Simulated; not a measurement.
# CdS (F-43m): P_S, q = +1, part 2 of 2

Aim: the structure, spin and electronic states of P_S in CdS (F-43m) with charge +1. The model is a cell of 54 host atoms with 1 S taken out and 1 P put in.

Plane-wave PAW DFT, r2SCAN; relaxation and single points of a defect supercell at fixed charge in a uniform background.

So far: The structure; Relaxation, r2SCAN.

### 3. Single point

Level of this step: plane-wave PAW DFT, r2SCAN; single point of a charged defect supercell on the structure relaxed with r2SCAN; PAW set soft_1.

The relaxed structure is kept and the sampling changed to a 2×2×2 shifted mesh. This run also reports how far each state near the gap is spread, and the spin density at the nuclei.

The sampling is now a 2×2×2 shifted mesh.

qp1_M2.point/input.yaml

```yaml
crystal:
  checkpoint: "../qp1_M2.relax.run"
  host: checkpoint
total_charge: 1
basis:
  ecutwfc: 500
  xc_grid: 2
hamiltonian:
  xc: r2scan
  pseudopotentials: { kind: paw, paw: { folder: soft_1 } }
kpoints:
  mp_grid: { grid: [2, 2, 2], shift: [0.5, 0.5, 0.5] }
magnetization:
  spin_polarized: true
  initial_magnetization: 2
  spin_locking: { lock_magnetization: hard }
scf:
  occupations: { method: fermi_dirac, width: 0.01 }
  max_iter: 100
output:
  forces: true
  eigenvalues: true
  charged_corrections:
    epsilon: 6.49
    static_epsilon: 10.34
    defect_position: [0.25, 0.583333, 0.583333]
  eigenstates: { localisation: true }
  populations: true
  efg: {}
checkpoint:
  read: "../qp1_M2.relax.run"
  write: "../qp1_M2.point.run"
  compress: false
  write_wavefunctions: false
  write_every: 100000
```

On the command line:

```sh
$ dft run input.yaml --threads 4 --pin off --max-ram 15073MiB --backend cpu --events-out ev --progress --plain --runs-dir out
```

Numbers of over 12 decimals in the logs are rounded to 6 here.

The log of the run:

```text
[...]
crystal.checkpoint: the structure is that of <dir>, a `relax` run, at its step 6: its result, under r2scan at a charge of 1 e; 54 atoms read, 0 with a starting moment; crystal.structure_sha256 for this input is
Cd: output.efg is read without spin–orbit coupling, which moves field gradients at and beside such atoms by some per cent and up to a factor of two; PAW files take it under magnetization.noncollinear and magnetization.spin_orbit
[...]
Crystal: 54 atoms, lattice volume = 1371.338 Å³
Basis set: ecut = 500 eV, 34717 PW (Γ), exchange–correlation on 192×192×192 points (8 copies of the dense FFT grid, shifted against one another)
Bands: 422, of which v1, the nominal top of the filled ones, is band 350 counted from 1 (349 counted from 0)
Symmetry: 1 space group operations
[...]
k-points: 4 of 8 (time reversal used)
[...]
Stability of the state it starts from, as read at its close in the collinear treatment: not read, because the mixer in use, unlike msr1, does not test its closes by its own steps (another_mixer); its run was given moments
Starting moments: Σ|m| = 2 μB on 54 of 54 sites; this step starts from the density that it was given
[...]
SCF iter  15: F=-247600.144116 eV  HF=-247600.144116 eV  |F-HF|=5.91e-9  |Δ(HF+E_count)|=   3.49e-8  Δρ=6.24e-7 (↑4.15e-7 ↓6.24e-7)  dr2=1.56e-8  dr2_τ=7.55e-11  dr2_m=6.27e-10  M=2.000 μB ∫|m|=2.180 μB  ethr=3.18e-12  ⟨swp⟩=3.6  Hψ=8030  notcnv=0
SCF 1 converged in 15 iterations: F = -247600.144116 eV  dr2 = 1.56e-8
[...]
this state was not tested for a lower state beside it, because the mixer in use, unlike msr1, does not test its closes by its own steps (another_mixer; see scf.mixing.algorithm and scf.lower_state_search)
SCF converged after 15 iterations
Magnetization: 2.0000 μB (351.0000 up, 349.0000 down)
Absolute magnetization: 2.1870 μB (∫|ρ↑−ρ↓|, with the PAW one-centre terms)
[...]
Per-site moments (μB) at R_I (Å): [(0.000565664, 1.045018), (0.011952, 1.045242), (0.00117072, 1.041837), [... 51 left out ...]
Free energy (F): -247600.144116 eV
[...]
Internal energy: -247600.143975 eV  (E = F + TS)
E sigma→0 (E₀):  -247600.144045 eV
Entropy (-TS):   -0.000141 eV (-0.003 meV/atom)
Fermi energy:    6.289016 (↑ 7.316280, ↓ 6.236072) eV
[...]
--- Forces (eV/Å), atoms counted from 1 ---
  atom   1  Cd     0.04025084     0.01019901     0.01819847
  atom   2  S      0.01262510    -0.01162821    -0.00723612
  [... 3 atoms left out ...]
  atom   6  S     -0.02383170     0.00179689    -0.05658578
  [... 3 atoms left out ...]
  atom  10  P     -0.23325956    -0.23703401    -0.23397299
  [... 3 atoms left out ...]
  atom  14  S     -0.02607592    -0.05182392     0.01019146
  [... 2 atoms left out ...]
  atom  17  Cd     0.06466750     0.13430227     0.13684831
  [... 4 atoms left out ...]
  atom  22  S     -0.05354838     0.00666443    -0.02912031
  [... 3 atoms left out ...]
  atom  26  S     -0.05388185    -0.02631594     0.00506143
  [... 2 atoms left out ...]
  atom  29  Cd     0.13408873     0.06667130     0.13325551
  [... 3 atoms left out ...]
  atom  33  Cd     0.13280792     0.13446542     0.06266591
  [... 1 atom left out ...]
  atom  35  Cd     0.16824388     0.16434181     0.16370560
  [... 16 atoms left out ...]
  atom  52  S      0.00227225    -0.05028707    -0.02489085
  [... 2 atoms left out ...]
  max |Σ_I F_I| component: 2.63e-3 eV/Å
--- PAW observables at the nuclei: V_zz in 10²¹ V/m², potentials from the cell's mean, atoms counted from 1 ---
  [... 10 lines on atoms farther from the defect left out ...]
  atom   6  S  V_zz =    +1.987188   η = 0.3641   by run symmetry: allowed
            electrostatic potential = -1632.788885 V   contact ρ = 19867.856957 e/Å³   contact ρ_s (e/Å³): all electrons +0.121178, valence +0.105892
  [... 6 lines on atoms farther from the defect left out ...]
  atom  10  P  V_zz =    -1.902117   η = 0.0843   by run symmetry: allowed
[...]
atom  14  S  V_zz =    +1.976132   η = 0.3593   by run symmetry: allowed
[...]
atom  17  Cd V_zz =    +4.114182   η = 0.6631   by run symmetry: allowed
[...]
atom  22  S  V_zz =    +1.985800   η = 0.3517   by run symmetry: allowed
[...]
atom  26  S  V_zz =    +1.976154   η = 0.3605   by run symmetry: allowed
[...]
atom  29  Cd V_zz =    +4.228264   η = 0.6329   by run symmetry: allowed
[...]
atom  33  Cd V_zz =    +4.004701   η = 0.6773   by run symmetry: allowed
[...]
atom  35  Cd V_zz =    -1.472729   η = 0.0762   by run symmetry: allowed
[...]
atom  52  S  V_zz =    +1.981578   η = 0.3565   by run symmetry: allowed
[...]
--- Charged-cell corrections in eV (Makov–Payne, q = +1.000 e, ε = 6.490 of the electrons, 10.340 with the ions) ---
[...]
E_corr1          = +0.288404  (monopole, q²α_M/2εL)
  F Makov-Payne    = n/a  (the rows are of the electrons' constant alone; dft place-levels tells what screens the charge)
[...]
--- Band table (eV; the first three rows and the last of 8) ---
[...]
[... further k-points left out ...]
--- Löwdin populations: 54 sites ---
  site symbol       q [e]    m [muB]
     0     Cd     18.6998     0.0001
     1      S      7.0935     0.0163
  [... 3 atoms left out ...]
     5      S      7.0705     0.0775
  [... 3 atoms left out ...]
     9      P      6.0087     0.9699
  [... 3 atoms left out ...]
    13      S      7.0704     0.0776
  [... 2 atoms left out ...]
    16     Cd     18.7068     0.0032
  [... 4 atoms left out ...]
    21      S      7.0704     0.0777
  [... 3 atoms left out ...]
    25      S      7.0705     0.0776
  [... 2 atoms left out ...]
    28     Cd     18.7068     0.0032
  [... 3 atoms left out ...]
    32     Cd     18.7068     0.0031
  [... 1 atom left out ...]
    34     Cd     18.7028     0.0045
  [... 16 atoms left out ...]
    51      S      7.0705     0.0775
  [... 2 atoms left out ...]
  spilling = 0.007008 (of n_electrons = 700.000000)
```

Wall time 12 min (4 threads of Arm Neoverse V2, shared host); peak memory 13 GiB; 46 min of CPU time.

Under r2SCAN at a 2×2×2 shifted mesh the largest force component on this structure is 0.24 eV/Å, so it isn't at rest in these settings.

From eigenstates.tsv, first k-point; energies on the run's zero. The participation number counts the atoms that a state is spread over, of 54; bands count from 0.

```csv
spin,band,energy (eV),occupation,participation,largest share on,share
down,343,5.801,1.00,31.0,S38,0.06
down,344,5.876,1.00,33.5,S38,0.05
down,345,5.876,1.00,33.5,S38,0.05
down,346,6.139,1.00,8.3,P10,0.31
down,347,6.141,1.00,28.5,P10,0.08
down,348,6.143,1.00,28.0,P10,0.09
down,349,6.593,0.00,7.2,P10,0.33
down,350,6.596,0.00,7.2,P10,0.33
down,351,8.373,0.00,53.1,Cd1,0.02
down,352,9.556,0.00,52.6,Cd31,0.02
down,353,9.807,0.00,50.7,Cd7,0.03
up,345,5.797,1.00,29.7,P10,0.08
up,346,5.831,1.00,22.0,P10,0.15
up,347,5.968,1.00,25.7,P10,0.13
up,348,5.969,1.00,25.5,P10,0.13
up,349,6.280,1.00,34.5,P10,0.08
up,350,6.280,1.00,34.3,P10,0.08
up,351,8.346,0.00,53.0,Cd1,0.02
up,352,9.534,0.00,52.8,Cd23,0.02
up,353,9.789,0.00,50.9,Cd35,0.03
up,354,9.924,0.00,42.8,Cd49,0.04
up,355,9.925,0.00,42.8,Cd41,0.04
```

Under r2SCAN at the first k-point of a 2×2×2 shifted mesh, the highest filled state is spin up, spread over 34 of 54 atoms, and the lowest empty one, 0.31 eV above it, is spin down, spread over 7 of 54 atoms.

Valence electrons by atom (Löwdin), nearest atoms first, with the excess over far atoms of the same element, which can also hold differences between inequivalent host sites (the log counts sites from 0):

```csv
atom,distance from the centre (Å),electrons,excess
P10,0.04,6.009,-
Cd35,2.54,18.703,0.003
Cd33,2.60,18.707,0.007
Cd29,2.60,18.707,0.007
Cd17,2.60,18.707,0.007
S26,4.14,7.070,-0.024
S14,4.14,7.070,-0.025
S22,4.14,7.070,-0.025
```

The largest moments in the atoms' spheres: P10 0.50, S22 0.06, S14 0.06, S26 0.06, S52 0.06, S48 0.06 μB.

Contact couplings A = (2/3) μ0 ge μB gN μN ρs / (2S h), for each element's most abundant magnetic isotope:

```csv
atom,isotope,distance from the centre (Å),contact spin density (e/Å³),A (MHz)
P10,31P,0.04,0.874,117.3
Cd33,111Cd,2.60,-1.65,116.6
Cd17,111Cd,2.60,-1.65,116.4
Cd29,111Cd,2.60,-1.65,116.3
Cd35,111Cd,2.54,-1.64,115.6
Cd49,111Cd,6.40,-0.534,37.7
Cd19,111Cd,6.41,-0.532,37.5
Cd41,111Cd,6.41,-0.530,37.4
Cd31,111Cd,6.41,-0.447,31.5
Cd53,111Cd,6.41,-0.446,31.5
```

From the caveats of place-levels on the r2SCAN run of this state at a 2×2×2 shifted mesh, each cut to its opening words:

- charge +1 (2 μB): its alignment with the host at atomic sites is doubtful: the mean over the far sites moves by -0.0952 eV from their farther parts to their nearer, more than [...]
- charge +1 (2 μB): the host's ions (past the first shell or, of a walk that freed a part, those that it held) aren't shown at rest: they stand up to 0.044 Å off their sites, 0.50 [...]
- charge +1 (2 μB): flagged: stability check not made

### 4. Outcome

```yaml
charge: +1
total_moment: 2.00 μB, locked in the input
energy_gained_in_the_first_finished_relaxation_of_this_state_as_set_up: 0.45 eV, from the randomly displaced start
largest_displacement_from_the_ideal_sites: 0.08 Å
neighbours_of_p10: Cd 2.51, Cd 2.61, Cd 2.62, Cd 2.62, S 4.14, S 4.14, S 4.14, S 4.14, S 4.14, S 4.14, S 4.15, S 4.15, S 4.15 Å
move_of_p10_off_its_site: 0.04 Å
highest_filled_state_at_the_first_k_point: spin up, spread over 34 of 54 atoms
lowest_empty_state_at_the_first_k_point: 0.31 eV above it, spin down, spread over 7 of 54 atoms
largest_moment_in_an_atom_s_sphere: 0.50 μB on P10
```

What this shows: At charge +1 the cell relaxes by 0.45 eV from its start (a figure that depends in part on that start) in its first finished relaxation; after the last one (r2SCAN) atoms stand up to 0.08 Å from the ideal sites; at the first k-point the highest filled state is spread over 34 of 54 atoms and the lowest empty one lies 0.31 eV above it. place-levels (r2SCAN) holds charge +1 at 0 μB (lowest) and 2 μB (0.00 eV over the lowest), and puts (+1/0) at 0.00 eV (with band filling) above the valence top, with a gap of 1.54 eV. The energy fell by 0.450 eV from the randomly displaced start; against the sites as typed, Cd33 ends farthest off, by 0.08 Å, once the mean shift is taken out. Keep in mind: r2SCAN makes the gap too small and tends to spread out bound carriers; spin–orbit coupling, which can matter with heavy atoms, is left out; force components of up to 0.24 eV/Å remain in a run at the final settings.

[Logs are printed without paths, hosts, clocks, repeated set-up lines and the standing remarks that a program may print on its own settings, such as how far it seeks lower states.]

[Hosts, paths, dates, database ids (printed as entryN), source tags and the programs' standing remarks are cut or masked in the printed files.]

[A defect's name tells the site on which it was built; relaxed atoms can leave that site.]

[For some hosts the program warned that the k-mesh of the response run may be too coarse for force constants and the static dielectric constant; such warnings are not shown here.]
